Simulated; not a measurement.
# The (001) face of As (6-atom slab): surface electronic structure

Wanted: the bands by layer, the work function or ionisation potential, and valence spectra of the (001) face of As (6-atom slab).

Program: an electronic-structure code. Level of theory: DFT, PBE, plane-wave PAW, default files, scalar-relativistic. Results are calculated unless marked as measured.

The database entry behind the starting cell differs from later determinations by our own check (old inner coordinate), so it need not match the best structure at ambient conditions.

**1. Starting point**

Symmetry: R-3m, No. 166, trigonal system. The conventional cell has a = 3.762 Å, b = 3.762 Å, c = 10.542 Å, α = 90.00°, β = 90.00°, γ = 120.00°. As has 3 As at 2.51 Å nearest.

**2. The crystal that the slab is cut from**

The crystal itself, as given and without relaxation, is the reference for what the surface changes.

Contents of input.yaml:

```yaml
crystal:
  lattice:
    - [1.8807968987, 1.0858785957, 3.5140619945]
    - [-1.8807968987, 1.0858785957, 3.5140619945]
    - [0.0, -2.1717571915, 3.5140619945]
  atoms:
    - { symbol: As, position: [0.226, 0.226, 0.226] }
    - { symbol: As, position: [0.774, 0.774, 0.774] }
kpoints:
  mp_grid: { grid: [12, 12, 12] }
scf:
  occupations: { method: fermi_dirac, width: 0.05 }
  n_extra_bands: 12
hamiltonian:
  xc: pbe
  pseudopotentials: { kind: paw }
output:
  forces: true
  stress: true
  efg: { contact_densities: true }
  dos:
    projected: true
    de: 0.05
    e_range: [-30, 12]
    nscf_kmesh: { grid: [18, 18, 18] }
```

Started as:

```console
dft run input.yaml --threads 4 --pin off --max-ram 8192MiB --backend cpu --events-out ev --progress --plain --runs-dir out
```

Numbers of over 12 decimals in the logs are rounded to 6 here.

Log:

```text
scf.n_extra_bands = 12 over 15 filled bands (N_el = 30.0): the run solves 27 bands
Engine: dft, x86_64-unknown-linux-gnu
Pseudopotentials: kind: paw
Pseudopotential: As, paw, valence charge 15, recommended cutoff 420 eV (normal), As.paw
Functional definition: PBE
  parameter kappa = 0.804
  parameter beta = 0.066725
  exchange = pbe_x(kappa = kappa, mu = beta*pi^2/3)
  correlation = pbe_c(beta = beta)
Crystal: 2 atoms, lattice volume = 43.061 Å³
Basis set: ecut = 420 eV, 845 PW (Γ), exchange–correlation on 60×60×60 points (8 copies of the dense FFT grid, shifted against one another)
Bands: 27, of which v1, the nominal top of the filled ones, is band 15 counted from 1 (14 counted from 0)
Symmetry: 12 space group operations
Space group: R-3m (ITA 166), of the structure as read, at distance tolerance 3.5e-5 Å
k-points: 189 of 1728
Non-local potential: As, projectors of the file, l = 0: 2, l = 1: 2, l = 2: 3, l = 3: 1
PAW form: soft (Blöchl's): semilocal exchange-correlation on the pseudo side does not see the compensation charge
PAW one-centre angular grid: As, 590 points (default); XC on 64 Gauss nodes
Initial density: superposition of atomic densities (neutral atoms: chi_scale 0, normalization atom), corrected by the library's trained network
Initial wavefunctions: pseudopotential atomic-orbital guess
Functional: x = pbe(κ = 0.804, μ = 0.219515), c = pbe(β = 0.066725)
SCF iter   1: F=—  HF=-9712.248642 eV  |F-HF|=—  |Δ(HF+E_count)|=         —  Δρ=1.55e-3  dr2=9.72e-4  ethr=1.77e-3  ⟨swp⟩=5.6  Hψ=23301  notcnv=0  defer=232
preconditioner: auto → Kerker (q_TF=auto, 2.569 Å⁻¹)  [metal: Δε(μ)=0.017 eV  Ē_g=16.886 eV  σ=0.050 eV  W_gap=0.09  n_scr=14 (ndim 8)  ℏωp=17.9 eV  f_vac=0.007  D(μ)=0.20/eV (n_scr^D=0)]
SCF iter   2: F=—  HF=-9712.248608 eV  |F-HF|=—  |Δ(HF+E_count)|=   3.37e-5  Δρ=9.22e-4  dr2=3.15e-4  ethr=3.24e-6  ⟨swp⟩=2.7  Hψ=9649  notcnv=0  defer=628
SCF iter   3: F=—  HF=-9712.248711 eV  |F-HF|=—  |Δ(HF+E_count)|=   1.03e-4  Δρ=3.43e-4  dr2=5.86e-5  ethr=1.05e-6  ⟨swp⟩=2.0  Hψ=6807  notcnv=0  defer=628
SCF iter   4: F=—  HF=-9712.248714 eV  |F-HF|=—  |Δ(HF+E_count)|=   3.06e-6  Δρ=1.22e-4  dr2=7.83e-6  ethr=1.95e-7  ⟨swp⟩=3.0  Hψ=6838  notcnv=0  defer=628
SCF iter   5: F=—  HF=-9712.248712 eV  |F-HF|=—  |Δ(HF+E_count)|=   2.00e-6  Δρ=4.31e-5  dr2=9.51e-7  ethr=2.61e-8  ⟨swp⟩=2.0  Hψ=6808  notcnv=0  defer=628
SCF iter   6: F=—  HF=-9712.248712 eV  |F-HF|=—  |Δ(HF+E_count)|=   5.39e-7  Δρ=1.67e-5  dr2=1.52e-7  ethr=3.17e-9  ⟨swp⟩=2.0  Hψ=6808  notcnv=0  defer=628
SCF iter   7: F=-9712.248712 eV  HF=-9712.248712 eV  |F-HF|=1.25e-8  |Δ(HF+E_count)|=   4.02e-8  Δρ=4.96e-6  dr2=1.42e-8  ethr=3.33e-10  ⟨swp⟩=8.5  Hψ=22931  notcnv=0
SCF 1 converged in 7 iterations: F = -9712.248712 eV  dr2 = 1.42e-8
  greatest PAW one-centre occupation: 0.999 electrons in one spin orbital (limit 2), on the As atom at site 1 (counted from 0), in its partial waves of l = 2
NSCF: frozen V_eff on 580 k-points
SCF converged after 7 iterations
Free energy (F): -9712.248712 eV
Harris-Foulkes:  -9712.248712 eV  (|F-HF|=1.25e-8)
Internal energy: -9712.247080 eV  (E = F + TS)
E sigma→0 (E₀):  -9712.247896 eV
Entropy (-TS):   -0.001632 eV (-0.816 meV/atom)
Fermi energy:    10.789329 eV
--- Per-component energies (eV) ---
  E_band       = -466.916239
  E_kinetic    = 205.498105
  E_local      = -3345.810036  (includes V_loc(G=0)·N_el)
  E_nonlocal   = -1341.410268
  E_hartree    = 1853.774069
  E_xc         = -158.771079
  E_vxc        = -158.836502  (∫ρ·V_xc dr)
  E_paw        = -3669.120453  (= ΣΔE_a)
  E_vpaw       = 466.090432  (= ΣTr[D̂ρ^β])
  E_aug_tail   = 0.000016  (compensation charges beyond the density's cutoff)
  E_ewald      = -3256.407433
  E_smearing   = -0.001632  (= −TS)
  E_closure    = 0.000000  (closes the sum)
  Σ components = -9712.248712   (vs F -9712.248712, Δ=0.00e0)
--- Forces (eV/Å), atoms counted from 1 ---
  atom   1  As     0.00000000    -0.00000000     0.43349567
  atom   2  As    -0.00000000     0.00000000    -0.43349567
  max |Σ_I F_I| component: 2.31e-18 eV/Å
--- Stress (GPa, compression-positive) ---
        3.981547      -0.000000      -0.000000
       -0.000000       3.981547       0.000000
       -0.000000       0.000000       3.328845
  P = ⅓ Tr σ = 3.7640 GPa (37.640 kbar)
--- PAW observables at the nuclei: V_zz in 10²¹ V/m², potentials from the cell's mean, atoms counted from 1 ---
  atom   1  As V_zz =    -5.750527   η = 0.0000   by run symmetry: allowed
            electrostatic potential = -4515.468036 V   contact ρ = 235522.720528 e/Å³
  atom   2  As V_zz =    -5.750527   η = 0.0000   by run symmetry: allowed
            electrostatic potential = -4515.468036 V   contact ρ = 235522.720528 e/Å³
--- Band table (eV; the first three rows and the last of 189) ---
  k-point 0: bands = [... 11 lower, 4.9481, 8.2768, 8.7147, 8.7147, 12.3599, 13.6569, 13.6569, 17.6761, ... 8 higher]
  k-point 1: bands = [... 11 lower, 4.6172, 8.3096, 8.6412, 8.6635, 12.5664, 13.4658, 13.5993, 17.0170, ... 8 higher]
  k-point 2: bands = [... 11 lower, 3.7639, 8.1368, 8.4573, 8.8864, 12.5192, 13.2170, 13.3599, 16.4591, ... 8 higher]
  k-point 188: bands = [... 11 lower, 0.7953, 8.9638, 8.9638, 10.1297, 11.5414, 11.5414, 12.6166, 18.7924, ... 8 higher]
```

Run time: 4.5 s. Hardware: 4 threads of INTEL XEON PLATINUM 8581C at 2.10GHz (Emerald Rapids), shared host; peak memory 0.63 GiB.

Numbers from this step:

```
free energy                                    : -9712.2487 eV
energy at zero smearing                        : -9712.2479 eV
smearing term TS                               : 0.001632 eV
Fermi energy                                   : 10.79 eV
symmetry operations                            : 12
pressure                                       : 3.764 GPa
zero of energy                                 : Fermi level
share of occupied states in no projected shell : 0.0073 of the occupied states in the window
DOS at the Fermi level                         : 0.1582 states/eV/cell
```

This run's widths, added to any smearing of the DOS itself: Gaussian 0.15 eV, Lorentzian 0.05 eV plus 0.03 an eV of depth. Table of intensity by binding energy, zero at the Fermi level; values in % of the maximum within 13 eV:

| binding energy (eV) | 21.2 eV | 40.8 eV | 60 eV | 1486.7 eV | 8047.8 eV |
| --- | --- | --- | --- | --- | --- |
| -1 | 0.657 | 0.789 | 0.496 | 0.877 | 0.501 |
| 0 | 7.67 | 9.02 | 5.60 | 9.99 | 5.65 |
| 1 | 37.1 | 41.3 | 22.7 | 44.3 | 22.9 |
| 2 | 69.8 | 72.6 | 33.1 | 74.6 | 33.6 |
| 3 | 99.9 | 99.7 | 39.5 | 99.6 | 40.1 |
| 4 | 95.8 | 93.8 | 34.4 | 92.4 | 35.0 |
| 5 | 63.0 | 61.9 | 22.9 | 61.1 | 23.3 |
| 6 | 57.0 | 56.8 | 22.3 | 56.7 | 22.7 |
| 7 | 4.14 | 9.94 | 12.6 | 14.1 | 12.6 |
| 8 | 4.57 | 16.8 | 24.8 | 25.5 | 24.8 |
| 9 | 8.35 | 33.0 | 49.8 | 50.6 | 49.8 |
| 10 | 15.4 | 62.1 | 94.4 | 95.6 | 94.4 |
| 11 | 9.03 | 38.2 | 57.6 | 58.7 | 57.6 |
| 12 | - | 39.3 | 62.7 | 62.0 | 62.7 |
| 13 | - | 52.6 | 82.7 | 82.3 | 82.7 |
| 14 | - | 37.7 | 59.5 | 59.1 | 59.5 |
| 15 | - | 13.3 | 22.1 | 21.3 | 22.1 |
| 16 | - | 2.34 | 3.69 | 3.66 | 3.69 |

Recipe: projected DOS times atomic cross section and asymmetry factor (linear light, 10° from the polarisation), occupied states only, Fermi edge at 77 K, a Lorentzian width of 0.05 eV growing by 0.03 eV per eV of binding energy, and a resolution of 0.15 eV. Curves are cut 10 eV under the photon energy, above any shell that the free atom's threshold puts out of reach, or at the lower edge of the window: 11.2 eV at 21.2 eV, 16.6 eV at 40.8 eV, 16.6 eV at 60 eV, 16.6 eV at 1486.7 eV and 16.6 eV at 8047.8 eV. Matrix elements of the solid and inelastic losses aren't modelled, nor non-dipole terms, which matter above 3 keV.

Share of each shell in the spectrum's area (%), by photon energy:

| shell | 21.2 eV | 40.8 eV | 60 eV | 1486.7 eV | 8047.8 eV |
| --- | --- | --- | --- | --- | --- |
| As 4s | 0.1 | 38.2 | 81.3 | 53.1 | 80.8 |
| As 4p | 99.9 | 61.8 | 18.7 | 46.9 | 19.2 |

Cross sections used, in Mb an electron:

| shell | 21.2 eV | 40.8 eV | 60 eV | 1486.7 eV | 8047.8 eV |
| --- | --- | --- | --- | --- | --- |
| As 4s | 0.0061 | 0.082 | 0.085 | 9.1e-4 | 2.7e-5 |
| As 4p | 1.3 | 0.10 | 0.033 | 5.2e-4 | 5.3e-6 |

The DOS rests on a finite mesh, so a small value at the Fermi level is uncertain. At the Fermi level the DOS is 0.16 states/eV a cell, and on the broadened curves As 4p holds 75 % of the total there.

**3. Relaxation**

System of this step: As. The cell holds 6 atoms: 6 As. Cell: a = 3.762 Å, b = 3.762 Å, c = 24.279 Å, α = 90.0°, β = 90.0°, γ = 120.0°. It derives from As. How the cell was made: stoichiometric; both faces alike. Regions: L1, 1 atom (1 As); L2, 1 atom (1 As); L3, 1 atom (1 As); mid, 1 atom (1 As); rest, 2 atoms (2 As). Vacuum lies along c.

Levels and vacuum steps follow bond lengths, so the atoms are relaxed first. 2 atoms are held to stand for the bulk.

Contents of input.yaml:

```yaml
crystal:
  lattice:
    - [3.7615937974, 0.0, 0.0]
    - [-1.8807968987, 3.2576357872, 0.0]
    - [0.0, 0.0, 24.279130059]
  atoms:
    - { symbol: As, position: [0.666666667, 0.333333333, 0.670498903] }
    - { symbol: As, position: [0.0, 0.0, 0.618972918] }
    - { symbol: As, position: [0.333333333, 0.666666667, 0.525762992] }
    - { symbol: As, position: [0.666666667, 0.333333333, 0.474237008] }
    - { symbol: As, position: [0.0, 0.0, 0.381027082] }
    - { symbol: As, position: [0.333333333, 0.666666667, 0.329501097] }
kpoints:
  mp_grid: { grid: [12, 12, 1] }
scf:
  occupations: { method: fermi_dirac, width: 0.05 }
  n_extra_bands: 8
hamiltonian:
  xc: pbe
  pseudopotentials: { kind: paw }
output:
  forces: true
  write_potential: true
  volumetric_format: []
relax:
  f_tol: 0.03
  max_steps: 45
  constraints: [{ sites: [2, 3] }]
```

Log:

```text
[...]
Crystal: 6 atoms, lattice volume = 297.514 Å³
Basis set: ecut = 420 eV, 5841 PW (Γ), exchange–correlation on 54×54×360 points (8 copies of the dense FFT grid, shifted against one another)
Bands: 53, of which v1, the nominal top of the filled ones, is band 45 counted from 1 (44 counted from 0)
Symmetry: 12 space group operations
[...]
k-points: 19 of 144
[...]
SCF iter   1: F=—  HF=-29136.640025 eV  |F-HF|=—  |Δ(HF+E_count)|=         —  Δρ=1.31e-3  dr2=9.84e-3  ethr=1.77e-3  ⟨swp⟩=8.7  Hψ=4034  notcnv=0  defer=1
[...]
SCF iter   6: F=-29136.638294 eV  HF=-29136.638295 eV  |F-HF|=7.10e-7  |Δ(HF+E_count)|=   3.59e-7  Δρ=7.99e-6  dr2=8.97e-7  ethr=1.26e-8  ⟨swp⟩=8.5  Hψ=7190  notcnv=0
SCF 1 converged in 6 iterations: F = -29136.638294 eV  dr2 = 8.97e-7
[...]
relax step   1: F+E_penalty+E_count = -29136.63829433 eV  Δ(F+E_penalty+E_count) = +0.000e0 eV  max|allowed force component| = 7.430e-1 eV/Å  Δτ_max = 0.0000 Å  (6 SCF iters, dr2 threshold 2.25e-5 eV, accepted)
[...]
iter 1 solved again at ethr=6.94e-5 eV; its pass at ethr=3.10e-3 eV (dr2=6.25e-2 eV) is discarded
[...]
SCF iter   6: F=-29136.677884 eV  HF=-29136.677884 eV  |F-HF|=4.09e-8  |Δ(HF+E_count)|=   2.93e-6  Δρ=1.25e-5  dr2=5.71e-7  ethr=2.17e-8  ⟨swp⟩=10.9  Hψ=8876  notcnv=0
SCF 2 converged in 6 iterations: F = -29136.677884 eV  dr2 = 5.71e-7
relax step   2: F+E_penalty+E_count = -29136.67788373 eV  Δ(F+E_penalty+E_count) = -3.959e-2 eV  max|allowed force component| = 5.386e-1 eV/Å  Δτ_max = 0.1934 Å  (6 SCF iters, dr2 threshold 3.45e-5 eV, accepted)
SCF iter   1: F=—  HF=-29136.707724 eV  |F-HF|=—  |Δ(HF+E_count)|=         —  Δρ=2.67e-3  dr2=1.34e-2  ethr=1.46e-4  ⟨swp⟩=4.8  Hψ=2142  notcnv=0  defer=21
[...]
SCF iter   5: F=-29136.706301 eV  HF=-29136.706301 eV  |F-HF|=3.18e-7  |Δ(HF+E_count)|=   1.47e-5  Δρ=1.81e-5  dr2=1.74e-6  ethr=2.01e-8  ⟨swp⟩=9.2  Hψ=7840  notcnv=0
SCF 3 converged in 5 iterations: F = -29136.706301 eV  dr2 = 1.74e-6
relax step   3: F+E_penalty+E_count = -29136.70630117 eV  Δ(F+E_penalty+E_count) = -2.842e-2 eV  max|allowed force component| = 5.369e-2 eV/Å  Δτ_max = 0.0874 Å  (5 SCF iters, dr2 threshold 1.81e-5 eV, accepted)
SCF iter   1: F=—  HF=-29136.706643 eV  |F-HF|=—  |Δ(HF+E_count)|=         —  Δρ=1.24e-4  dr2=4.96e-5  ethr=2.35e-7  ⟨swp⟩=3.2  Hψ=2305  notcnv=0  defer=22
[...]
SCF iter   5: F=-29136.706583 eV  HF=-29136.706583 eV  |F-HF|=1.66e-8  |Δ(HF+E_count)|=   3.60e-8  Δρ=1.42e-6  dr2=2.63e-8  ethr=1.11e-10  ⟨swp⟩=9.2  Hψ=6112  notcnv=0
SCF 4 converged in 5 iterations: F = -29136.706583 eV  dr2 = 2.63e-8
relax step   4: F+E_penalty+E_count = -29136.70658296 eV  Δ(F+E_penalty+E_count) = -2.818e-4 eV  max|allowed force component| = 1.587e-3 eV/Å  Δτ_max = 0.0031 Å  (5 SCF iters, accepted)
NSCF: frozen V_eff on 19 k-points
the band table was solved once a step of the walk had ended and its energy, with any forces and stress, was formed, with the checks that follow a solve (4473 applications of the Hamiltonian). They found nothing against the state; the energy, forces and stress were not computed again (output.eigenvalues in the input reference)
SCF converged after 5 iterations
Free energy (F): -29136.706583 eV
[...]
Internal energy: -29136.696662 eV  (E = F + TS)
E sigma→0 (E₀):  -29136.701622 eV
Entropy (-TS):   -0.009921 eV (-1.654 meV/atom)
Fermi energy:    2.289056 eV
[...]
--- Forces (eV/Å), atoms counted from 1 ---
  atom   1  As     0.00000000     0.00000000     0.00158658
  atom   2  As     0.00000000    -0.00000000    -0.00114683
  atom   3  As     0.00000000     0.00000000     0.55195065
  atom   4  As     0.00000000    -0.00000000    -0.55195065
  atom   5  As    -0.00000000     0.00000000     0.00114683
  atom   6  As     0.00000000    -0.00000000    -0.00158658
  max |Σ_I F_I| component: 2.95e-17 eV/Å
--- Band table (eV; the first three rows and the last of 19) ---
  k-point 0: bands = [... 41 lower, 0.6777, 0.6777, 0.9941, 1.9862, 2.0242, 3.5316, 3.5316, 3.6983, ... 4 higher]
  k-point 1: bands = [... 41 lower, 0.4804, 0.5571, 1.4749, 2.4038, 2.6371, 3.2385, 3.6118, 3.7249, ... 4 higher]
  k-point 2: bands = [... 41 lower, 0.2397, 0.3740, 1.2819, 1.9041, 2.8191, 3.6970, 4.0010, 4.1059, ... 4 higher]
  k-point 18: bands = [... 41 lower, -1.2269, -0.4343, -0.3467, -0.3467, 3.5489, 3.5489, 3.7932, 5.2441, ... 4 higher]
--- Relaxed structure (4 steps of the walk, 4 accepted, 0 SCFs on fresh bases) ---
  F+E_penalty+E_count = -29136.70658296 eV   max|allowed force component| = 1.587e-3 eV/Å
  atoms:
    - { symbol: As, position: [0.666667, 0.333333, 0.679919] }
    - { symbol: As, position: [0, 0, 0.625379] }
    - { symbol: As, position: [0.333333, 0.666667, 0.525763] }
    - { symbol: As, position: [0.666667, 0.333333, 0.474237] }
    - { symbol: As, position: [0, 0, 0.374621] }
    - { symbol: As, position: [0.333333, 0.666667, 0.320081] }
```

Elapsed: 7.6 s, on 4 threads; peak memory 0.86 GiB.

Step by step:

| step | energy less that of the first step (eV) | largest force component (eV/Å) |
| --- | --- | --- |
| 1 | 0.0000 | 0.7430 |
| 2 | -0.0396 | 0.5386 |
| 3 | -0.0680 | 0.0537 |
| 4 | -0.0683 | 0.0016 |

Forces are held to the 12 operations that the run works with; a distortion that breaks them can't arise in this run.

The atoms that moved most (Å):

| atom | dx | dy | dz | length |
| --- | --- | --- | --- | --- |
| As6 | 0.000 | 0.000 | -0.229 | 0.229 |
| As1 | 0.000 | 0.000 | 0.229 | 0.229 |
| As5 | 0.000 | 0.000 | -0.156 | 0.156 |
| As2 | 0.000 | 0.000 | 0.156 | 0.156 |

Numbers from this step:

| Quantity | Value |
| --- | --- |
| free energy | -29136.7066 eV |
| energy at zero smearing | -29136.7016 eV |
| smearing term TS | 0.009921 eV |
| Fermi energy | 2.289 eV |
| work function, upper face | 4.295 eV |
| work function, lower face | 4.295 eV |

The relaxation ends 11 meV an atom lower, with a largest force component of 0.0016 eV/Å on the free atoms.

(Continued in part 2 of 3.)

[Logs are printed without paths, hosts, clocks, repeated set-up lines and the standing remarks that a program may print on its own settings, such as how far it seeks lower states.]

[Hosts, paths, dates, database ids (printed as entryN), source tags and the programs' standing remarks are cut or masked in the printed files.]

[Maps of the electrostatic potential energy from the program leave out the sawtooth potential of an applied field or a dipole correction, so their vacuum need not be flat; work functions include it.]
